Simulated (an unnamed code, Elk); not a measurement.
**Cost against accuracy in the optics of TiTe2 (model structure)**

Settings are changed, step by step, from a base run on TiTe2 (model structure). The cell was made here by substitution or stacking, whether or not such a phase is known. The cell is first relaxed with the unnamed code.

Calculated with Elk 11.2.3 (patched build); DFT, LDA, all-electron APW+lo, Dirac cores, scalar-relativistic bands, independent-particle optical response without local fields.

## (1) Set-up

The cell holds 3 atoms: 2 Te and 1 Ti. Cell: a = 3.822 Å, b = 3.822 Å, c = 30.425 Å, α = 90.0°, β = 90.0°, γ = 120.0°. All Se replaced by Te in a single layer of TiSe2. Vacuum lies along c. The height across the vacuum is the one that the program set for its solve, not the one typed.

## (2) Relaxation

Spectra hang on bond lengths, so the cell is first brought to its minimum.

This step: DFT, LDA, plane-wave PAW, default files, scalar-relativistic, relaxation (unnamed code).

The input, input.yaml:

```yaml
crystal:
  lattice:
    - [3.8224160001, 0.0, 0.0]
    - [-1.911208, 3.3103093599, 0.0]
    - [0.0, 0.0, 19.0644416]
  atoms:
    - { symbol: Te, position: [0.0, 0.0, 0.58688063] }
    - { symbol: Te, position: [0.6666666667, 0.3333333333, 0.41311937] }
    - { symbol: Ti, position: [0.3333333333, 0.6666666667, 0.5] }
  periodic: [true, true, false]
kpoints:
  mp_grid: { grid: [7, 7, 1] }
scf:
  occupations: { method: fermi_dirac, width: 0.05 }
hamiltonian:
  xc: lda
output:
  forces: true
  stress: true
relax:
  f_tol: 0.02
  max_steps: 50
  cell: {}
```

Command:

```console
dft run input.yaml --threads 2 --pin off --max-ram 5120MiB --backend cpu --events-out ev --progress --plain --runs-dir out
```

Numbers of over 12 decimals in the logs are rounded to 6 here.

Log:

```text
[...]
F+E_penalty+E_count = -16106.63053751 eV   max|allowed force component| = 2.103e-3 eV/Å   (the final SCF, on the basis selected at the relaxed cell)
  cell:  # Å, volume = 345.7960 Å³
    - [3.622656, -2.735888779133689e-11, 0]
    - [-1.811328, 3.137312, 0]
    - [0, 0, 30.425323]
  atoms:
    - { symbol: Te, position: [0, 0, 0.370570] }
    - { symbol: Te, position: [0.666667, 0.333333, 0.256028] }
    - { symbol: Ti, position: [0.333333, 0.666667, 0.313299] }
[key lines of the parts left out:]
SCF converged after 7 iterations
Free energy (F): -16106.630538 eV
Fermi energy:    -5.072712 eV
P = ½ c Tr σ = -0.0141 N/m
```

Elapsed: 38 s, on 2 threads of Arm Neoverse N1, shared host; peak memory 0.54 GiB; 72 s of CPU time.

With the open boundary the program solves in a cell lengthened to 30.4 Å along the normal; volumes below are of that cell.

Relaxation path:

| step | energy less that of the first step (eV) | largest force component (eV/Å) | volume (Å³) |
| --- | --- | --- | --- |
| 1 | 0.0000 | 0.1257 | 384.98 |
| 2 | -0.0947 | 0.1445 | 360.23 |
| 3 | -0.0975 | 0.3448 | 338.11 |
| 4 | -0.1153 | 0.0375 | 347.81 |
| 5 | -0.1160 | 0.0020 | 345.80 |
| 6* | -0.1144 | 0.0021 | 345.80 |

Relaxation steps marked * repeat the geometry before them on a plane-wave basis chosen anew for their cell, so energy and pressure can jump there.

The run keeps the 12 symmetry operations that it works with, so distortions that break them were not tested.

| cell as run | before | after | change |
| --- | --- | --- | --- |
| a (Å) | 3.822 | 3.623 | -5.2 % |
| b (Å) | 3.822 | 3.623 | -5.2 % |

The atoms that moved most (Å, along periodic axes as changes of fractional coordinates times the final cell, across vacuum about the mean position):

| atom | dx | dy | dz | length |
| --- | --- | --- | --- | --- |
| Te1 | 0.000 | 0.000 | 0.086 | 0.086 |
| Te2 | 0.000 | 0.000 | -0.086 | 0.086 |

Final coordinates:

```xyz
3
Lattice="3.6227 0.0000 0.0000 -1.8113 3.1373 0.0000 0.0000 0.0000 30.4253" Properties=species:S:1:pos:R:3
Te    0.0000    0.0000   11.2747
Te    1.8113    1.0458    7.7897
Ti    0.0000    2.0915    9.5322
```

The relaxation ends with a largest force component of 0.0021 eV/Å.

## (3) Ground state

First the ground state: is it a metal or has it a gap?

This step: DFT, LDA, all-electron APW+lo, Dirac cores, scalar-relativistic bands, ground state (Elk 11.2.3 (patched build)).

The cell differs from the one that the last finished run ended in (c 30.425 → 19.064 Å).

The input, elk.in:

```
tasks
  0
  120

xctype
  3

nempty
  11

lorbcnd
  .true.

rgkmax
  7.0

swidth
  0.0018375

maxscl
  100

epsengy
  1e-05

sppath
  './'

avec
  6.845827439600 0.000000000000 0.000000000000
  -3.422913719800 5.928660472618 0.000000000000
  0.000000000000 0.000000000000 36.026573342922

atoms
  2
  'Te.in'
  2
  0.000000000000 0.000000000000 0.591399350300   0.000 0.000 0.000
  0.666666666667 0.333333333333 0.408600649700   0.000 0.000 0.000
  'Ti.in'
  1
  0.333333333333 0.666666666667 0.500000000000   0.000 0.000 0.000

ngridk
  10 10 1

vkloff
  0.2500 0.5000 0.0000
```

Command:

```console
OMP_NUM_THREADS=2 elk
```

Log:

```text
┌─────────────────────────┐
│ Elk code version 11.2.3 │
└─────────────────────────┘

All units are atomic (Hartree, Bohr, etc.)

┌─────────────────────────────────────────────────┐
│ Ground-state run starting from atomic densities │
└─────────────────────────────────────────────────┘

Lattice vectors :
   6.845827440       0.000000000       0.000000000
  -3.422913720       5.928660473       0.000000000
   0.000000000       0.000000000       36.02657334

Reciprocal lattice vectors :
  0.9178123992      0.5298992358      -0.000000000
[...]
muffin-tins (core leakage)
  species : 1 (Te)
[...]
atom 2                    :    50.06077095     (  0.4067591763E-03)
  species : 2 (Ti)
   atom 1                    :    20.36644803     ( -0.3536577132E-05)
 total in muffin-tins        :    120.4879899
 total calculated charge     :    125.9981158
 total charge                :    126.0000000
 error                       :   0.1884197278E-02

┌──────────────────────────────┐
│ Self-consistent loop stopped │
└──────────────────────────────┘

Warning : core states of species 1 leak from the muffin-tin :   0.4067591763E-03

Wrote STATE.OUT
[key lines of the parts left out:]
total energy                :     -14434.655150912
```

Numbers from this step:

```
total energy           : -14435 Ha
Fermi energy           : -0.9523 eV
DOS at the Fermi level : 1.636 states/eV/cell
```

There are states at the Fermi level within the smearing, so the occupations stay smeared and the carriers get a Drude term.

## (4) Independent particles

With the density converged, the vertical transitions are summed over the zone.

This step: DFT, LDA, all-electron APW+lo, Dirac cores, scalar-relativistic bands, independent-particle optical response without local fields (Elk 11.2.3 (patched build)).

Changes to elk.in since step 3:

```diff
@@ -1,4 +1,10 @@
 tasks
-  0
-  120
+  121
+
+optcomp
+  1 1
+  3 3
+
+intraband
+  .true.
 
@@ -17,9 +23,7 @@
 swidth
-  0.0018375
+  0.0073499
 
-maxscl
-  100
-
-epsengy
-  1e-05
+wplot
+  400 100 0
+  0.0 1.10248
```

Command:

```console
OMP_NUM_THREADS=2 elk
```

Log:

```text
┌─────────────────────────────────┐
│ Elk code version 11.2.3 started │
└─────────────────────────────────┘

┌────────────────────┐
│ Current task : 121 │
└────────────────────┘

Info(findsymcrys): atomic basis shift (lattice) :
  0.6666666667      0.3333333333      0.5000000000
See GEOMETRY.OUT for new atomic positions

Info(dielectric):
 dielectric tensor written to EPSILON_ij.OUT
 optical conductivity written to SIGMA_ij.OUT
 plasma frequency written to PLASMA_ij.OUT
 for components
  i = 1, j = 1
  i = 3, j = 3

┌──────────────────┐
│ Elk code stopped │
└──────────────────┘
```

Sum at mesh points, not converged in k. Table of absorbance of the free sheet, E ∥ x by photon energy; read off at these points:

photon energy (eV), absorbance of the free sheet, E ∥ x (%) and a bar from the least value:
```
     0.50        9.2 ################
     1.00        4.3 ####
     1.50        5.7 #######
     2.00        7.0 ###########
     2.50        8.0 #############
     3.00        9.6 #################
     3.50       12.6 #########################
     4.00       12.3 ########################
     4.28       13.5 ###########################
     4.50       12.7 #########################
     5.00       10.1 ##################
     5.50        7.3 ###########
     6.00        7.1 ###########
     6.50        9.2 ################
     7.00       11.8 #######################
     7.50       14.1 #############################
     7.72       14.7 ##############################
     8.00       14.2 #############################
     8.50       13.5 ###########################
     9.00       10.0 ##################
     9.50        9.6 #################
    10.00        7.9 #############
    10.50        7.8 #############
    11.00        6.8 ##########
    11.50        6.0 ########
    12.00        6.1 #########
    12.50        5.5 #######
    13.00        4.7 #####
    13.50        4.4 ####
    14.00        3.8 ###
    14.50        3.2 #
    15.00        2.7
```

## (5) RPA with local fields

The induced potential is part of this response.

This step: DFT, LDA, all-electron APW+lo, Dirac cores, scalar-relativistic bands, RPA, optical limit (Elk 11.2.3 (patched build)).

Changes to elk.in since step 4:

```diff
@@ -1,3 +1,9 @@
 tasks
-  121
+  320
+
+fxctype
+  1
+
+gmaxrf
+  2
```

Command:

```console
OMP_NUM_THREADS=2 elk
```

Log:

```text

```

The run was cut off at its time limit.

## (6) Loss at larger momentum

The inverse dielectric function at finite momentum is what electrons and inelastic X-rays measure.

This step: DFT, LDA, all-electron APW+lo, Dirac cores, scalar-relativistic bands, RPA, finite momentum transfer (Elk 11.2.3 (patched build)).

Changes to elk.in since step 5:

```diff
@@ -9,8 +9,4 @@
 
-optcomp
-  1 1
-  3 3
-
-intraband
-  .true.
+vecql
+  0.800000000000 0.000000000000 0.000000000000
 
@@ -33,3 +29,3 @@
   400 100 0
-  0.0 1.10248
+  0.0 1.46997
```

Command:

```console
OMP_NUM_THREADS=2 elk
```

Log:

```text

```

The run was cut off at its time limit.

## (7) Broadening, 0.05 eV

In Elk the same width broadens the lines, damps the carriers and smears the Fermi surface, so the Drude weight can move with it.

This step: DFT, LDA, all-electron APW+lo, Dirac cores, scalar-relativistic bands, independent-particle optical response without local fields (Elk 11.2.3 (patched build)).

Changes to elk.in since step 6:

```diff
@@ -1,12 +1,10 @@
 tasks
-  320
+  121
 
-fxctype
-  1
+optcomp
+  1 1
+  3 3
 
-gmaxrf
-  2
-
-vecql
-  0.800000000000 0.000000000000 0.000000000000
+intraband
+  .true.
 
@@ -25,3 +23,3 @@
 swidth
-  0.0073499
+  0.0018375
 
@@ -29,3 +27,3 @@
   400 100 0
-  0.0 1.46997
+  0.0 1.10248
```

Command:

```console
OMP_NUM_THREADS=2 elk
```

Log:

```text
┌─────────────────────────────────┐
│ Elk code version 11.2.3 started │
└─────────────────────────────────┘

Info(elk): several copies of Elk may be running in this path
(this could be intentional, or result from a previous crash,
 or arise from an incorrect MPI compilation)

┌────────────────────┐
│ Current task : 121 │
└────────────────────┘

Info(findsymcrys): atomic basis shift (lattice) :
  0.6666666667      0.3333333333      0.5000000000
See GEOMETRY.OUT for new atomic positions

Info(dielectric):
 dielectric tensor written to EPSILON_ij.OUT
 optical conductivity written to SIGMA_ij.OUT
 plasma frequency written to PLASMA_ij.OUT
 for components
  i = 1, j = 1
  i = 3, j = 3

┌──────────────────┐
│ Elk code stopped │
└──────────────────┘
```

The absorbance of the free sheet has structure finer than the step of the table below, so its rows give means over 0.5 eV, whole bins alone (the curve runs from 0.3 to 15.4 eV). Peaks (eV: height): base run 4.28: 13.5, 7.72: 14.7; broadening, 0.05 eV 3.52: 15.5, 4.20: 15.5, 7.35: 15.7, 7.72: 18.0, 8.25: 17.0, 8.47: 15.8, 9.38: 13.3.

The runs together. Absorbance of the free sheet against photon energy; means over each step:

| photon energy (eV) | base run (%) | broadening, 0.05 eV (%) |
| --- | --- | --- |
| 1.0 | 4.68 | 2.47 |
| 1.5 | 5.48 | 5.49 |
| 2.0 | 6.85 | 7.14 |
| 2.5 | 8.09 | 7.95 |
| 3.0 | 9.78 | 9.59 |
| 3.5 | 12.1 | 13.4 |
| 4.0 | 12.5 | 12.7 |
| 4.5 | 12.6 | 13.4 |
| 5.0 | 10.0 | 10.1 |
| 5.5 | 7.50 | 6.42 |
| 6.0 | 7.31 | 6.28 |
| 6.5 | 9.21 | 9.09 |
| 7.0 | 11.9 | 12.1 |
| 7.5 | 14.2 | 15.3 |
| 8.0 | 14.3 | 14.9 |
| 8.5 | 13.2 | 14.0 |
| 9.0 | 10.3 | 9.28 |
| 9.5 | 9.56 | 9.75 |
| 10.0 | 8.00 | 7.64 |
| 10.5 | 7.69 | 7.75 |
| 11.0 | 6.80 | 6.55 |
| 11.5 | 6.04 | 5.78 |
| 12.0 | 6.07 | 6.11 |
| 12.5 | 5.52 | 5.42 |
| 13.0 | 4.70 | 4.44 |
| 13.5 | 4.32 | 4.18 |
| 14.0 | 3.80 | 3.67 |
| 14.5 | 3.20 | 3.01 |
| 15.0 | 2.70 | 2.42 |

## (8) What came out

In words: The carriers' damping of 0.2 eV is typed, not computed; it shapes the response at the lowest energies. Spin-orbit coupling is left out although heavy atoms are present. The curves end at 15 eV, about where the summed bands run out. In the base run the cell is 19.1 Å high, and the in-plane polarisability is (ε − 1) times that height over 4π; a run in another cell uses its own height. In the base run the sum runs over mesh points 0.20 Å⁻¹ apart with no interpolation, so peaks are partly noise of the mesh, and the Drude plasma energy, a sum over the Fermi surface, isn't converged. Besides steps told in other documents, this task had 3 steps that ran out of time; those not told in a step above aren't shown.

[Machine, clock and banner lines and Python warnings are left out of the logs.]

[Logs are printed without paths, hosts, clocks, repeated set-up lines and the standing remarks that a program may print on its own settings, such as how far it seeks lower states.]

[Hosts, paths, dates, database ids (printed as entryN), source tags and the programs' standing remarks are cut or masked in the printed files.]
